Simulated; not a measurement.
# CaC2 (C2/m): the host for defect calculations, part 3 of 3

Aim: the runs on the perfect crystal CaC2 (C2/m) that a defect calculation needs first.

Plane-wave PAW DFT, PBEsol; single point of the host's primitive cell on a dense mesh (the session's first sound run).

So far: The structure; Primitive cell on a dense mesh; Self-consistent run; Defect free supercell relaxed from its symmetric sites.

## Step 5: Defect free supercell relaxed from displaced atoms

This step: plane-wave PAW DFT, PBEsol; relaxation of the defect-free supercell from random displacements, a test of the host's stability.

Input file pristine.rattled/input.yaml:

```yaml
crystal:
  lattice:
    - [0.0, -15.1106231269, 0.0]
    - [-10.6062126417, 5.6664836726, -0.0045934021]
    - [4.2698249281, 0.0, -14.0562561208]
  atoms:
    - { symbol: Ca, position: [0.0501781129, 0.1338083011, 0.1233089694] }
    - { symbol: Ca, position: [0.1998218871, 0.1995250323, 0.3766910306] }
    - { symbol: C, position: [0.2299362455, 0.2798299879, 0.2173081134] }
    - { symbol: C, position: [0.0200637545, 0.0535033454, 0.2826918866] }
    - { symbol: C, position: [0.1372812448, 0.0327499862, 0.470508644] }
    - { symbol: C, position: [0.1127187552, 0.3005833472, 0.029491356] }
    - { symbol: Ca, position: [0.0501781129, 0.1338083011, 0.6233089694] }
    - { symbol: Ca, position: [0.1998218871, 0.1995250323, 0.8766910306] }
    - { symbol: C, position: [0.2299362455, 0.2798299879, 0.7173081134] }
    - { symbol: C, position: [0.0200637545, 0.0535033454, 0.7826918866] }
    - { symbol: C, position: [0.1372812448, 0.0327499862, 0.970508644] }
    - { symbol: C, position: [0.1127187552, 0.3005833472, 0.529491356] }
    - { symbol: Ca, position: [0.0501781129, 0.4671416344, 0.1233089694] }
    - { symbol: Ca, position: [0.1998218871, 0.5328583656, 0.3766910306] }
    - { symbol: C, position: [0.2299362455, 0.6131633213, 0.2173081134] }
    - { symbol: C, position: [0.0200637545, 0.3868366787, 0.2826918866] }
    - { symbol: C, position: [0.1372812448, 0.3660833195, 0.470508644] }
    - { symbol: C, position: [0.1127187552, 0.6339166805, 0.029491356] }
    - { symbol: Ca, position: [0.0501781129, 0.4671416344, 0.6233089694] }
    - { symbol: Ca, position: [0.1998218871, 0.5328583656, 0.8766910306] }
    - { symbol: C, position: [0.2299362455, 0.6131633213, 0.7173081134] }
    - { symbol: C, position: [0.0200637545, 0.3868366787, 0.7826918866] }
    - { symbol: C, position: [0.1372812448, 0.3660833195, 0.970508644] }
    - { symbol: C, position: [0.1127187552, 0.6339166805, 0.529491356] }
    - { symbol: Ca, position: [0.0501781129, 0.8004749677, 0.1233089694] }
    - { symbol: Ca, position: [0.1998218871, 0.8661916989, 0.3766910306] }
    - { symbol: C, position: [0.2299362455, 0.9464966546, 0.2173081134] }
    - { symbol: C, position: [0.0200637545, 0.7201700121, 0.2826918866] }
    - { symbol: C, position: [0.1372812448, 0.6994166528, 0.470508644] }
    - { symbol: C, position: [0.1127187552, 0.9672500138, 0.029491356] }
[... 108 atom lines left out ...]
    - { symbol: Ca, position: [0.8001781129, 0.8004749677, 0.6233089694] }
    - { symbol: Ca, position: [0.9498218871, 0.8661916989, 0.8766910306] }
    - { symbol: C, position: [0.9799362455, 0.9464966546, 0.7173081134] }
    - { symbol: C, position: [0.7700637545, 0.7201700121, 0.7826918866] }
    - { symbol: C, position: [0.8872812448, 0.6994166528, 0.970508644] }
    - { symbol: C, position: [0.8627187552, 0.9672500138, 0.529491356] }
basis:
  ecutwfc: 420
  xc_grid: 2
hamiltonian:
  xc: pbesol
kpoints:
  mp_grid: { grid: [1, 1, 1] }
scf:
  occupations: { method: fermi_dirac, width: 0.01 }
  max_iter: 80
output:
  forces: true
relax:
  f_tol: 0.01
  max_steps: 120
  random_displacement: { amplitude: 0.08, seed: 57 }
checkpoint:
  write: "../pristine.rattled.run"
  compress: false
  write_wavefunctions: false
  write_every: 100000
```

Command:

```bash
> dft run input.yaml --threads 4 --pin off --max-ram 7536MiB --backend cpu --events-out ev --progress --plain --runs-dir out
```

Numbers of over 12 decimals in the logs are rounded to 6 here.

The program printed:

```text
[...]
Crystal: 144 atoms, lattice volume = 2253.043 Å³
Basis set: ecut = 420 eV, 44029 PW (Γ), exchange–correlation on 216×162×200 points (8 copies of the dense FFT grid, shifted against one another)
Bands: 576, of which v1, the nominal top of the filled ones, is band 432 counted from 1 (431 counted from 0)
Symmetry: 1 space group operations
k-points: 1
[...]
SCF iter   1: F=—  HF=-109764.388422 eV  |F-HF|=—  |Δ(HF+E_count)|=         —  Δρ=6.43e-3  dr2=1.10e0  ethr=1.77e-3  ⟨swp⟩=5.0  Hψ=2080  notcnv=0  defer=118
[...]
SCF iter   7: F=-109764.117985 eV  HF=-109764.117985 eV  |F-HF|=4.90e-9  |Δ(HF+E_count)|=   5.20e-7  Δρ=1.71e-6  dr2=8.46e-8  ethr=2.89e-10  ⟨swp⟩=3.0  Hψ=1252  notcnv=0
SCF 1 converged in 7 iterations: F = -109764.117985 eV  dr2 = 8.46e-8
[...]
relax step   1: F+E_penalty+E_count = -109764.11798465 eV  Δ(F+E_penalty+E_count) = +0.000e0 eV  max|allowed force component| = 8.569e0 eV/Å  Δτ_max = 0.0000 Å  (7 SCF iters, dr2 threshold 2.50e-6 eV, accepted)
[... the SCF cycles and remarks between the steps are left out from here to the last step ...]
relax step   2: F+E_penalty+E_count = -109769.76014114 eV  Δ(F+E_penalty+E_count) = -5.642e0 eV  max|allowed force component| = 1.793e0 eV/Å  Δτ_max = 0.1936 Å  (7 SCF iters, dr2 threshold 1.00e-4 eV, accepted)
relax step   3: F+E_penalty+E_count = -109771.30138432 eV  Δ(F+E_penalty+E_count) = -1.541e0 eV  max|allowed force component| = 4.398e-2 eV/Å  Δτ_max = 0.1222 Å  (7 SCF iters, dr2 threshold 1.00e-4 eV, accepted)
relax step   4: F+E_penalty+E_count = -109771.30138738 eV  Δ(F+E_penalty+E_count) = -3.061e-6 eV  max|allowed force component| = 4.375e-2 eV/Å  Δτ_max = 0.0000 Å  (4 SCF iters, accepted)
relax step   5: F+E_penalty+E_count = -109771.30722477 eV  Δ(F+E_penalty+E_count) = -5.837e-3 eV  max|allowed force component| = 7.784e-3 eV/Å  Δτ_max = 0.0165 Å  (8 SCF iters, dr2 threshold 1.20e-7 eV, accepted)
[...]
SCF iter   3: F=-109771.307225 eV  HF=-109771.307225 eV  |F-HF|=1.38e-9  |Δ(HF+E_count)|=   1.18e-9  Δρ=3.10e-7  dr2=2.21e-9  ethr=2.03e-12  ⟨swp⟩=1.0  Hψ=1236  notcnv=0
SCF 6 converged in 3 iterations: F = -109771.307225 eV  dr2 = 2.21e-9
relax step   6: F+E_penalty+E_count = -109771.30722484 eV  Δ(F+E_penalty+E_count) = -6.758e-8 eV  max|allowed force component| = 7.784e-3 eV/Å  Δτ_max = 0.0000 Å  (3 SCF iters, accepted)
SCF converged after 3 iterations
Free energy (F): -109771.307225 eV
[...]
Internal energy: -109771.307225 eV  (E = F + TS)
E sigma→0 (E₀):  -109771.307225 eV
Fermi energy:    5.504167 eV
[...]
--- Forces (eV/Å), atoms counted from 1 ---
  atom   1  Ca    -0.00023446     0.00137660    -0.00048730
  atom   2  Ca    -0.00037828    -0.00042252     0.00004768
  atom   3  C     -0.00065039     0.00115450     0.00122618
  atom   4  C      0.00053607     0.00116916     0.00011777
  atom   5  C     -0.00015830    -0.00063081     0.00198983
  atom   6  C     -0.00116897    -0.00417802     0.00037862
  atom   7  Ca     0.00010660     0.00065934     0.00064361
  atom   8  Ca    -0.00094297    -0.00042490     0.00061926
  atom   9  C     -0.00112932     0.00013929     0.00048798
  atom  10  C     -0.00086803    -0.00059855     0.00036493
  atom  11  C     -0.00101796     0.00561197     0.00039533
  atom  12  C     -0.00111651    -0.00137778    -0.00261725
  atom  13  Ca    -0.00098628    -0.00000993     0.00035243
  atom  14  Ca     0.00019409    -0.00031513    -0.00034159
  atom  15  C      0.00003257     0.00000138    -0.00058335
  atom  16  C     -0.00005646    -0.00143047    -0.00022883
  atom  17  C      0.00081616     0.00172624     0.00156447
  atom  18  C      0.00152067    -0.00147082     0.00105884
  atom  19  Ca    -0.00124644     0.00071816     0.00102007
  atom  20  Ca     0.00047019    -0.00140544     0.00016038
  atom  21  C     -0.00094264     0.00068593    -0.00098097
  atom  22  C     -0.00076602    -0.00149552     0.00016213
  atom  23  C     -0.00001505     0.00541865    -0.00005506
  atom  24  C     -0.00210919    -0.00580556    -0.00014577
  atom  25  Ca    -0.00010867     0.00045889    -0.00041686
  atom  26  Ca    -0.00088576    -0.00023784    -0.00062652
  atom  27  C      0.00088216     0.00086832     0.00283609
  atom  28  C     -0.00034631    -0.00124723    -0.00036145
  atom  29  C      0.00120814     0.00528354     0.00152938
  atom  30  C     -0.00113218    -0.00283267     0.00099857
  atom  31  Ca     0.00074439     0.00054536     0.00073407
  atom  32  Ca    -0.00028187     0.00019622    -0.00028797
  atom  33  C     -0.00024485    -0.00031591     0.00090676
  atom  34  C     -0.00063013    -0.00379213    -0.00043389
  atom  35  C      0.00012780     0.00166491     0.00049220
  atom  36  C     -0.00015616    -0.00163917    -0.00124888
  atom  37  Ca     0.00081922     0.00087052    -0.00164885
  atom  38  Ca    -0.00002775    -0.00139076    -0.00130274
  atom  39  C      0.00056726     0.00238767    -0.00065683
  atom  40  C     -0.00180145    -0.00097426    -0.00114302
[...]
atom 133  Ca    -0.00012665     0.00208603     0.00081248
  atom 134  Ca    -0.00068550    -0.00208829    -0.00164472
  atom 135  C     -0.00050190     0.00198458     0.00009066
  atom 136  C     -0.00148323    -0.00198887    -0.00141370
  atom 137  C      0.00040101     0.00503597     0.00092783
  atom 138  C     -0.00083126    -0.00650442    -0.00078163
  atom 139  Ca     0.00067352    -0.00161502    -0.00156896
  atom 140  Ca    -0.00047465    -0.00241260     0.00083180
  atom 141  C      0.00114897    -0.00002107     0.00034073
  atom 142  C     -0.00079055    -0.00395785    -0.00109724
  atom 143  C     -0.00004913     0.00607315    -0.00061589
  atom 144  C      0.00203173    -0.00099230     0.00074853
  max |Σ_I F_I| component: 5.50e-6 eV/Å
--- Relaxed structure (6 steps of the walk, 6 accepted, 0 SCFs on fresh bases) ---
  F+E_penalty+E_count = -109771.30722484 eV   max|allowed force component| = 7.784e-3 eV/Å
  atoms:
    - { symbol: Ca, position: [0.050469, 0.133747, 0.123121] }
    - { symbol: Ca, position: [0.200006, 0.199735, 0.376628] }
    - { symbol: C, position: [0.230186, 0.279914, 0.217249] }
    - { symbol: C, position: [0.020342, 0.053612, 0.282496] }
    - { symbol: C, position: [0.137267, 0.033043, 0.470535] }
    - { symbol: C, position: [0.113055, 0.300412, 0.029208] }
    - { symbol: Ca, position: [0.050413, 0.133821, 0.623169] }
    - { symbol: Ca, position: [0.200109, 0.199696, 0.876657] }
    - { symbol: C, position: [0.230133, 0.279920, 0.717245] }
    - { symbol: C, position: [0.020415, 0.053635, 0.782575] }
    - { symbol: C, position: [0.137472, 0.032920, 0.970516] }
    - { symbol: C, position: [0.113054, 0.300409, 0.529179] }
    - { symbol: Ca, position: [0.050437, 0.467100, 0.123139] }
    - { symbol: Ca, position: [0.199986, 0.533051, 0.376596] }
    - { symbol: C, position: [0.230111, 0.613231, 0.217206] }
    - { symbol: C, position: [0.020206, 0.386950, 0.282530] }
    - { symbol: C, position: [0.137322, 0.366419, 0.470542] }
    - { symbol: C, position: [0.113155, 0.633887, 0.029270] }
    - { symbol: Ca, position: [0.050373, 0.467065, 0.623150] }
    - { symbol: Ca, position: [0.200076, 0.533072, 0.876625] }
    - { symbol: C, position: [0.230095, 0.613246, 0.717221] }
    - { symbol: C, position: [0.020322, 0.386947, 0.782590] }
    - { symbol: C, position: [0.137507, 0.366390, 0.970549] }
    - { symbol: C, position: [0.112932, 0.633773, 0.529261] }
    - { symbol: Ca, position: [0.050458, 0.800455, 0.123193] }
    - { symbol: Ca, position: [0.199974, 0.866315, 0.376588] }
    - { symbol: C, position: [0.230205, 0.946570, 0.217249] }
    - { symbol: C, position: [0.020208, 0.720237, 0.282556] }
    - { symbol: C, position: [0.137463, 0.699741, 0.470595] }
    - { symbol: C, position: [0.113049, 0.967059, 0.029250] }
    - { symbol: Ca, position: [0.050420, 0.800547, 0.623210] }
    - { symbol: Ca, position: [0.200043, 0.866332, 0.876538] }
    - { symbol: C, position: [0.230136, 0.946607, 0.717246] }
    - { symbol: C, position: [0.020210, 0.720302, 0.782532] }
    - { symbol: C, position: [0.137442, 0.699754, 0.970541] }
    - { symbol: C, position: [0.113056, 0.967115, 0.529223] }
    - { symbol: Ca, position: [0.300441, 0.133855, 0.123118] }
    - { symbol: Ca, position: [0.449976, 0.199754, 0.376581] }
    - { symbol: C, position: [0.480178, 0.280006, 0.217219] }
    - { symbol: C, position: [0.270246, 0.053646, 0.282541] }
    - { symbol: C, position: [0.387285, 0.033022, 0.470458] }
    - { symbol: C, position: [0.362993, 0.300593, 0.029248] }
    - { symbol: Ca, position: [0.300424, 0.133891, 0.623128] }
    - { symbol: Ca, position: [0.450101, 0.199847, 0.876642] }
    - { symbol: C, position: [0.480103, 0.279995, 0.717194] }
    - { symbol: C, position: [0.270391, 0.053695, 0.782530] }
    - { symbol: C, position: [0.387427, 0.033150, 0.970559] }
    - { symbol: C, position: [0.363094, 0.300526, 0.529158] }
    - { symbol: Ca, position: [0.300437, 0.467232, 0.123152] }
    - { symbol: Ca, position: [0.450032, 0.533096, 0.376512] }
    - { symbol: C, position: [0.480140, 0.613286, 0.217182] }
    - { symbol: C, position: [0.270237, 0.386986, 0.282551] }
    - { symbol: C, position: [0.387412, 0.366539, 0.470523] }
    - { symbol: C, position: [0.363088, 0.633901, 0.029202] }
    - { symbol: Ca, position: [0.300409, 0.467194, 0.623163] }
    - { symbol: Ca, position: [0.450094, 0.533115, 0.876590] }
    - { symbol: C, position: [0.480144, 0.613332, 0.717202] }
    - { symbol: C, position: [0.270335, 0.386975, 0.782562] }
    - { symbol: C, position: [0.387627, 0.366536, 0.970566] }
    - { symbol: C, position: [0.362994, 0.633803, 0.529181] }
    - { symbol: Ca, position: [0.300508, 0.800533, 0.123161] }
    - { symbol: Ca, position: [0.450017, 0.866403, 0.376539] }
[...]
- { symbol: Ca, position: [0.300453, 0.800555, 0.623174] }
    - { symbol: Ca, position: [0.450106, 0.866550, 0.876623] }
[...]
- { symbol: Ca, position: [0.550510, 0.134003, 0.123182] }
    - { symbol: Ca, position: [0.699958, 0.199790, 0.376564] }
[...]
- { symbol: Ca, position: [0.550338, 0.133855, 0.623049] }
    - { symbol: Ca, position: [0.700067, 0.199802, 0.876504] }
[...]
- { symbol: Ca, position: [0.550520, 0.467314, 0.123219] }
    - { symbol: Ca, position: [0.700067, 0.533182, 0.376614] }
[...]
- { symbol: Ca, position: [0.550458, 0.467260, 0.623123] }
    - { symbol: Ca, position: [0.700118, 0.533071, 0.876504] }
[...]
- { symbol: Ca, position: [0.550545, 0.800605, 0.123103] }
    - { symbol: Ca, position: [0.700019, 0.866542, 0.376652] }
[...]
- { symbol: Ca, position: [0.550381, 0.800499, 0.623106] }
    - { symbol: Ca, position: [0.700035, 0.866438, 0.876625] }
[...]
- { symbol: Ca, position: [0.800519, 0.133870, 0.123208] }
    - { symbol: Ca, position: [0.949982, 0.199645, 0.376527] }
[...]
- { symbol: Ca, position: [0.800365, 0.133858, 0.623244] }
    - { symbol: Ca, position: [0.950087, 0.199686, 0.876611] }
[...]
- { symbol: Ca, position: [0.800488, 0.467135, 0.123114] }
    - { symbol: Ca, position: [0.950016, 0.533050, 0.376652] }
[...]
- { symbol: Ca, position: [0.800466, 0.467189, 0.623061] }
    - { symbol: Ca, position: [0.950093, 0.533119, 0.876645] }
    - { symbol: C, position: [0.980204, 0.613223, 0.717240] }
    - { symbol: C, position: [0.770461, 0.387024, 0.782427] }
    - { symbol: C, position: [0.887421, 0.366371, 0.970500] }
    - { symbol: C, position: [0.863107, 0.633874, 0.529190] }
    - { symbol: Ca, position: [0.800454, 0.800450, 0.123128] }
    - { symbol: Ca, position: [0.949950, 0.866381, 0.376538] }
    - { symbol: C, position: [0.980174, 0.946534, 0.217203] }
    - { symbol: C, position: [0.770130, 0.720327, 0.282530] }
    - { symbol: C, position: [0.887416, 0.699859, 0.470538] }
    - { symbol: C, position: [0.862988, 0.967109, 0.029232] }
    - { symbol: Ca, position: [0.800376, 0.800573, 0.623118] }
    - { symbol: Ca, position: [0.949980, 0.866353, 0.876570] }
    - { symbol: C, position: [0.980066, 0.946620, 0.717221] }
    - { symbol: C, position: [0.770171, 0.720313, 0.782460] }
    - { symbol: C, position: [0.887439, 0.699698, 0.970488] }
    - { symbol: C, position: [0.863085, 0.967349, 0.529294] }
```

Wall time 88 s (4 threads of Intel Xeon Platinum 8559C (Emerald Rapids), shared host); peak memory 3.3 GiB.

The steps of the relaxation:

```csv
step,energy less that of the first step (eV),largest force component (eV/Å)
1,0.0000,8.5692
2,-5.6422,1.7930
3,-7.1834,0.0440
4,-7.1834,0.0437
5,-7.1892,0.0078
6,-7.1892,0.0078
```

The relaxation ends 50 meV an atom lower than the displaced start, with a largest force component of 0.0078 eV/Å.

## Step 6: Summary of results

| Property | Result |
| --- | --- |
| supercell relaxed in its symmetry less the displaced and relaxed one | 0.000 eV |
| energy an atom at the zone centre alone less that on the dense mesh | 0.001 eV |

**Reading.** Step 4: From the first step to the last the energy fell by 0.001 eV, and the largest move was 0.005 Å (C36 and 47 other atoms alike). Step 5: The energy fell by 7.189 eV from the randomly displaced start; against the sites as typed, C77 ends farthest off, by 0.01 Å, once the mean shift is taken out. The displaced cell ends within 0.01 eV of the symmetric one relaxed in its symmetry, so no lower structure shows in this supercell. All at zero temperature.

[Logs are printed without paths, hosts, clocks, repeated set-up lines and the standing remarks that a program may print on its own settings, such as how far it seeks lower states.]

[Hosts, paths, dates, database ids (printed as entryN), source tags and the programs' standing remarks are cut or masked in the printed files.]

[Runs of the host that timed out are not shown.]

[For some hosts the program warned that the k-mesh of the response run may be too coarse for force constants and the static dielectric constant; such warnings are not always shown.]
